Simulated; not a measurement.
## Formation energy and levels of the substitutional impurity Cd_Ca in CaC2 (C2/m)

Charge states of Cd_Ca in CaC2 (C2/m), set against the band edges. Model: a cell of 54 host atoms with 1 Ca taken out and 1 Cd put in.

Main program and level: unnamed code; place-levels on PBEsol runs: charge-transition levels and formation energies with image-charge correction and potential alignment at the atomic sites.

### Step 1. Set-up

The cell holds 54 atoms: 17 Ca, 36 C and 1 Cd. Cell: a = 12.025 Å, b = 12.025 Å, c = 7.345 Å, α = 104.8°, β = 104.8°, γ = 56.2°. It derives from CaC2 (space group C2/m). Nearest the centre at fractional (0.400, 0.400, 0.247): Cd26 at 0.00 Å, C29 at 2.54 Å, C10 at 2.58 Å, C22 at 2.58 Å, C23 at 2.68 Å, C11 at 2.68 Å, C27 at 2.71 Å, C4 at 2.73 Å.

Coordinates:

```xyz
54
Lattice="10.6062 -5.6665 0.0046 10.6062 5.6665 0.0046 -2.1349 0.0000 7.0281" Properties=species:S:1:pos:R:3 pbc="T T T"
Ca    4.0432    0.0000    5.2973
Ca    0.8927    0.0000    1.7339
C    -0.6396    0.0000    3.9738
C     5.5755    0.0000    3.0574
C     3.0621    0.0000    0.4159
C     1.8738    0.0000    6.6153
Ca    7.5786    1.8888    5.2988
Ca    4.4281    1.8888    1.7354
C     2.8958    1.8888    3.9754
C     9.1109    1.8888    3.0589
C     6.5975    1.8888    0.4174
C     5.4092    1.8888    6.6168
Ca   11.1140    3.7777    5.3004
Ca    7.9635    3.7777    1.7369
C     6.4312    3.7777    3.9769
C    12.6463    3.7777    3.0604
C    10.1329    3.7777    0.4190
C     8.9446    3.7777    6.6183
Ca    7.5786   -1.8888    5.2988
Ca    4.4281   -1.8888    1.7354
C     2.8958   -1.8888    3.9754
C     9.1109   -1.8888    3.0589
C     6.5975   -1.8888    0.4174
C     5.4092   -1.8888    6.6168
Ca   11.1140    0.0000    5.3004
Cd    7.9635    0.0000    1.7369
C     6.4312    0.0000    3.9769
C    12.6463    0.0000    3.0604
C    10.1329    0.0000    0.4190
C     8.9446    0.0000    6.6183
Ca   14.6494    1.8888    5.3019
Ca   11.4989    1.8888    1.7385
C     9.9666    1.8888    3.9784
C    16.1817    1.8888    3.0619
C    13.6683    1.8888    0.4205
C    12.4800    1.8888    6.6199
Ca   11.1140   -3.7777    5.3004
Ca    7.9635   -3.7777    1.7369
C     6.4312   -3.7777    3.9769
C    12.6463   -3.7777    3.0604
C    10.1329   -3.7777    0.4190
C     8.9446   -3.7777    6.6183
Ca   14.6494   -1.8888    5.3019
Ca   11.4989   -1.8888    1.7385
C     9.9666   -1.8888    3.9784
C    16.1817   -1.8888    3.0619
C    13.6683   -1.8888    0.4205
C    12.4800   -1.8888    6.6199
Ca   18.1848    0.0000    5.3034
Ca   15.0343    0.0000    1.7400
C    13.5020    0.0000    3.9800
C    19.7171    0.0000    3.0635
C    17.2037    0.0000    0.4220
C    16.0154    0.0000    6.6214
```

The host's dielectric constants go in as inputs: principal values (3.70, 4.21, 4.34) for the electrons alone, principal values (8.41, 9.15, 10.14) with the ions, computed on the host (DFPT, PBEsol).

The cell's shortest repeat is 7.3 Å.

### Step 2. Charge states

Levels follow from differences of total energies between charge states, each relaxed by itself.

The atoms start from small random displacements, which break the site symmetry. Forces are taken at one point at (¼, ¼, ¼). The cell holds 1 electron more than the neutral one, with a uniform background that keeps it neutral on the whole. The electron count is odd, so at least one spin is unpaired; this run locks the moment at 1 μB.

One of the inputs; charge, spin and start change from state to state.

The input, qm1_M1.relax/input.yaml:

```yaml
crystal:
  lattice:
    - [3.53540421, -1.88882789, 0.00153113]
    - [3.53540421, 1.88882789, 0.00153113]
    - [-2.13491246, 0.0, 7.02812806]
  atoms:
    - { symbol: Ca, position: [0.79928755, 0.79928755, 0.75338206] }
    - { symbol: Ca, position: [0.20071245, 0.20071245, 0.24661794] }
    - { symbol: C, position: [0.08025502, 0.08025502, 0.56538377] }
    - { symbol: C, position: [0.91974498, 0.91974498, 0.43461623] }
    - { symbol: C, position: [0.45087502, 0.45087502, 0.05898271] }
    - { symbol: C, position: [0.54912498, 0.54912498, 0.94101729] }
  supercell: [3, 3, 1]
  defects: [{ substitution: { at: 25, symbol: Cd } }]
total_charge: -1
basis:
  ecutwfc: 420
  xc_grid: 2
hamiltonian:
  xc: pbesol
kpoints:
  mp_grid: { grid: [1, 1, 1], shift: [0.25, 0.25, 0.25] }
magnetization:
  spin_polarized: true
  initial_magnetization: 1
  spin_locking: { lock_magnetization: hard }
scf:
  occupations: { method: fixed }
  max_iter: 80
output:
  forces: true
  charged_corrections:
    epsilon: [[4.32, 0.0, -0.05], [0.0, 3.7, 0.0], [-0.05, 0.0, 4.23]]
    static_epsilon: [[8.89, 0.0, 0.78], [0.0, 9.15, 0.0], [0.78, 0.0, 9.66]]
relax:
  f_tol: 0.03
  max_steps: 80
  random_displacement: { seed: 489 }
checkpoint:
  write: "../qm1_M1.relax.run"
  compress: false
  write_wavefunctions: true
  write_every: 100000
```

Command:

```sh
> dft run input.yaml --threads 4 --pin off --max-ram 6594MiB --backend cpu --events-out ev --progress --plain --runs-dir out
```

Defect states can disperse in a cell of this size, so the energy is taken again at a 2×2×2 shifted mesh, on the relaxed structure.

The run of this state that the levels use, under PBEsol:

The input, qm1_M1.point/input.yaml:

```yaml
crystal:
  checkpoint: "../qm1_M1.relax.run"
  host: checkpoint
total_charge: -1
basis:
  ecutwfc: 420
  xc_grid: 2
hamiltonian:
  xc: pbesol
kpoints:
  mp_grid: { grid: [2, 2, 2], shift: [0.5, 0.5, 0.5] }
magnetization:
  spin_polarized: true
  initial_magnetization: 1
  spin_locking: { lock_magnetization: hard }
scf:
  occupations: { method: fermi_dirac, width: 0.01 }
  max_iter: 80
output:
  forces: true
  eigenvalues: true
  charged_corrections:
    epsilon: [[4.32, 0.0, -0.05], [0.0, 3.7, 0.0], [-0.05, 0.0, 4.23]]
    static_epsilon: [[8.89, 0.0, 0.78], [0.0, 9.15, 0.0], [0.78, 0.0, 9.66]]
    defect_position: [0.400864, 0.400864, 0.24649]
  eigenstates: { localisation: true }
  populations: true
  efg: {}
  band_densities: [{ bands: [v1, v1] }, { bands: [c1, c1] }]
  write_density: true
  write_potential: true
  volumetric_format: npy
checkpoint:
  read: "../qm1_M1.relax.run"
  write: "../qm1_M1.point.run"
  compress: false
  write_wavefunctions: false
  write_every: 100000
```

Relaxations under PBEsol at one point at (¼, ¼, ¼); times on 4 threads of Arm Neoverse V2, shared host:

| charge | moment (μB) | occupations | outcome | steps | largest displacement against the far atoms (Å) | time |
| --- | --- | --- | --- | --- | --- | --- |
| −1 | 1 | fixed | converged | 7 | 0.22 | 96 s |
| 0 | 0 | fixed | converged | 8 | 0.22 | 50 s |
| +1 | 1 | fixed | converged | 7 | 0.27 | 3 min |

Single points under PBEsol at a 2×2×2 shifted mesh; times on 4 threads of Arm Neoverse V2, shared host:

| charge | moment (μB) | occupations | outcome | time |
| --- | --- | --- | --- | --- |
| −1 | 1 | fermi-dirac | converged | 1.9 min |
| 0 | 0 | fermi-dirac | converged | 49 s |
| +1 | 1 | fermi-dirac | converged | 2.1 min |

Distances (Å) from Cd26 to the nearest atoms after relaxation with PBEsol:

| charge | moment (μB) | 1. | 2. | 3. | 4. | 5. | 6. |
| --- | --- | --- | --- | --- | --- | --- | --- |
| −1 | 1 | C 2.31 | C 2.34 | C 2.37 | C 2.74 | C 2.77 | C 2.87 |
| 0 | 0 | C 2.32 | C 2.34 | C 2.34 | C 2.72 | C 2.73 | C 2.89 |
| +1 | 1 | C 2.28 | C 2.32 | C 2.34 | C 2.57 | C 2.59 | C 2.67 |

### Step 3. place-levels, PBEsol

A charged cell interacts with its images and the background, and its potential has another zero than the host's. place-levels removes the first by a point-charge model, screened by the static dielectric constant since the ions have relaxed around the charge, and the second by comparing potentials at atoms far from the defect.

The host is a run of the defect-free crystal in the same cutoffs, grids and k-points, so that basis and sampling errors cancel in part in the differences. The host is run in a cell of 6 atoms on a matching mesh. Its band edges are searched through the zone by a band path, so the gap is smaller than, or equal to, that on the mesh. Chemical potentials are energies per atom of Ca (fcc) and Cd (hcp), run with the same functional and cutoff.

The input, levels.point.yaml:

```yaml
host:
  run: host.point.run
states: [qm1_M1.point.run, q0.point.run, qp1_M1.point.run]
geometry_from:
  qm1_M1.point.run: qm1_M1.relax.run
  q0.point.run: q0.relax.run
  qp1_M1.point.run: qp1_M1.relax.run
  host.point.run: host.relax.run
chemical_potentials:
  Ca:
    energy: -1793.730512
    dataset: <sha256 of the dataset>
  Cd:
    energy: -8184.064805
    dataset: <sha256 of the dataset>
```

Command:

```sh
> dft place-levels levels.point.yaml -- --threads 4 --pin off --max-ram 6594MiB
```

Numbers of over 12 decimals in the logs are rounded to 6 here.

What it wrote:

```text
[... repeated set-up lines and file paths are left out, and long positions are rounded to six places ...]
(+1/0) 0.052 eV above the valence edge, 2.002 eV under the conduction edge
(0/-1) 2.112 eV above the valence edge (+2.745 eV without the band-filling correction), in the conduction band
formation energy of charge +1: +3.460 eV with the Fermi level at the valence edge
formation energy of charge 0: +3.512 eV with the Fermi level at the valence edge
formation energy of charge -1: +5.624 eV with the Fermi level at the valence edge
  edges by pbesol, gap 2.054 eV; the host is sampled to repeats of 22.67 Å
  the defect's cells are sampled to repeats of 22.67 Å, like sampling
  charge +1: -47555.6867 eV with its correction of +0.275 eV, at epsilon [[8.89, 0, 0.78], [0, 9.15, 0], [0.78, 0, 9.66]], aligned at sites: +0.0494 eV, mean over 42 atomic sites at or beyond 3.67 Å from the host's site at [0.4002, 0.4002, 0.2466] by the [...]
  charge 0: +0.000 eV for its dipole among its images, +0.017 omitted
  charge -1: -47543.8846 eV with its correction of +0.064 eV, at epsilon [[8.89, 0, 0.78], [0, 9.15, 0], [0.78, 0, 9.66]], aligned at sites: +0.1623 eV, mean over 42 atomic sites at or beyond 3.67 Å from the host's site at [0.4002, 0.4002, 0.2466] by the [...]
  states[0] (qm1_M1.point.run): levels filled in part (TS 0.004 eV): its energy is of no whole electron's
  of states[2] (qp1_M1.point.run): how wide its charge is, is not read beside other atoms or cores, and a band state would take no correction. [...]
  of states[0] (qm1_M1.point.run): how wide its charge is, is not read beside other atoms or cores, and a band state would take no correction. [...]
```

It took 0.17 s on 4 threads of Arm Neoverse V2, shared host.

Levels between the charges placed, in eV above the valence top:

|  | gap (eV) | (+1/0) | (0/−1) |
| --- | --- | --- | --- |
| PBEsol | 2.05 | 0.05 | 2.11 |

Corrections by state:

| charge | moment (μB) | image terms and alignment (eV) | band filling (eV) | ε used | over the lowest of its charge, as the program ranks them, band filling apart (eV) |
| --- | --- | --- | --- | --- | --- |
| +1 | 1.0 | 0.275 | - | principal values (8.41, 9.15, 10.14) | 0.000 |
| 0 | 0.0 | 0.000 | - | - | 0.000 |
| −1 | 1.0 | 0.064 | -0.634 | principal values (8.41, 9.15, 10.14) | 0.000 |

From the program's caveats on the states, each cut to its opening words:

- charge +1 (1 μB), −1 (1 μB): how wide its charge is, is not read beside other atoms or cores, and a band state would take no correction
- charge −1 (1 μB): a band-filling correction moves a carrier to the host's band edge, which changes its energy by -0.634 eV
- charge −1 (1 μB): its alignment with the host at atomic sites is doubtful: the mean over the far sites moves by -0.0819 eV from their farther parts to their nearer, more than [...]
- charge −1 (1 μB): its sublattices stand up to 0.0598 Å off the host's, which by the two runs' forces adds about +0.02 eV to its energy against the host's, and moves the band [...]
- charge −1 (1 μB): its displacements don't fall off away from the defect: farther atoms stand 0.049 Å off the host's places
- charge −1 (1 μB): its moments are held at its close (magnetization.spin_locking), by a field of 0.042 eV a Bohr magneton, and its energy and levels are of the state that this [...]

Formation energies (eV), elemental references (Δμ(Ca) = 0.00 eV, Δμ(Cd) = 0.00 eV):

| charge | Fermi level at the valence top | at the conduction bottom |
| --- | --- | --- |
| +1 | 3.46 | 5.51 |
| 0 | 3.51 | 3.51 |
| −1 | 5.62 | 3.57 |

### Step 4. The same at the relaxations' own k-points

The relaxations' own energies give the levels at their sampling, for comparison.

The input, levels.relax_mesh.yaml:

```yaml
host:
  run: host.relax.run
states: [qm1_M1.relax.run, q0.relax.run, qp1_M1.relax.run]
chemical_potentials:
  Ca:
    energy: -1793.730512
    dataset: <sha256 of the dataset>
  Cd:
    energy: -8184.064805
    dataset: <sha256 of the dataset>
```

Command:

```sh
> dft place-levels levels.relax_mesh.yaml -- --threads 4 --pin off --max-ram 6594MiB
```

What it wrote:

```text
(+1/0) 0.041 eV above the valence edge, 2.012 eV under the conduction edge
[...]
formation energy of charge +1: +3.474 eV with the Fermi level at the valence edge
formation energy of charge 0: +3.515 eV with the Fermi level at the valence edge
formation energy of charge -1: +5.643 eV with the Fermi level at the valence edge
  edges by pbesol, gap 2.053 eV; the host is sampled to repeats of 11.33 Å
[... the lines on each state left out ...]
```

Wall time 0.09 s (4 threads).

Levels between neighbouring charges, in eV above the valence top:

|  | gap (eV) | (+1/0) | (0/−1) |
| --- | --- | --- | --- |
| one point at (¼, ¼, ¼) | 2.05 | 0.04 | 2.13 |
| a 2×2×2 shifted mesh | 2.05 | 0.05 | 2.11 |

Going from one point at (¼, ¼, ¼) to a 2×2×2 shifted mesh moves the levels that carry no band-filling term by up to 0.01 eV and formation energies against the elements by up to 0.02 eV; band-filling terms, which differ between samplings, are in these energies.

### Step 5. What came out

| Item | Value |
| --- | --- |
| gap of the host | 2.05 eV (PBEsol) |
| level (plus 1/0) | 0.05 eV above the valence top |
| level (0/minus 1) | 2.11 eV above the valence top, past the conduction bottom (2.75 eV above the valence top without the band-filling term) |
| lowest of the charges placed, just above the valence top (0.02 eV) | +1 |
| lowest of the charges placed, just below the conduction bottom (0.02 eV) | 0 |
| lowest formation energy at mid-gap of the charges run, elemental references | 3.51 eV |

In words: Of the charges placed (−1, 0 and +1), the lowest changes at 0.05 eV (+1/0) above the valence top, in a gap of 2.05 eV. (+1/0) lies nearer to a band edge than the share of the finite-size correction in it (0.28 eV), and that correction holds for a localised charge alone. (+1/0) lies 0.05 eV from a band edge, less than the doubt on such levels. Charges above +1 were not placed, so these runs say nothing of levels that involve them. States placed: +1 at 1 μB; 0 at 0 μB; −1 at 1 μB. Other spin states or structures, where not listed, weren't placed. The program finds carriers beyond a band edge of the host and adds a band-filling term at charge −1 (-0.63 eV); steps to such a charge show no bound level, and a defect level inside a band would be read the same way. Cd is taken at its element; compounds, which aren't counted here, bound the chemical potentials and would shift these formation energies. Going from one point at (¼, ¼, ¼) to a 2×2×2 shifted mesh moves the levels that carry no band-filling term by up to 0.01 eV and formation energies against the elements by up to 0.02 eV; band-filling terms, which differ between samplings, are in these energies. The program doubts the alignment of potentials for at least one state, a sign that the cell is small. Limits: the images are only 7.3 Å apart; PBEsol makes the gap too small and tends to spread out bound carriers; spin–orbit coupling, which can matter with heavy atoms, is left out.

[Logs are printed without paths, hosts, clocks, repeated set-up lines and the standing remarks that a program may print on its own settings, such as how far it seeks lower states.]

[Hosts, paths, dates, database ids (printed as entryN), source tags and the programs' standing remarks are cut or masked in the printed files.]

[Where a table of states has a column of steps, it counts the stored structures, which are thinned; the runs took as many ionic steps or more.]

[A defect's name tells the site on which it was built; relaxed atoms can leave that site.]

[For some hosts the program warned that the k-mesh of the response run may be too coarse for force constants and the static dielectric constant; such warnings are not shown here.]
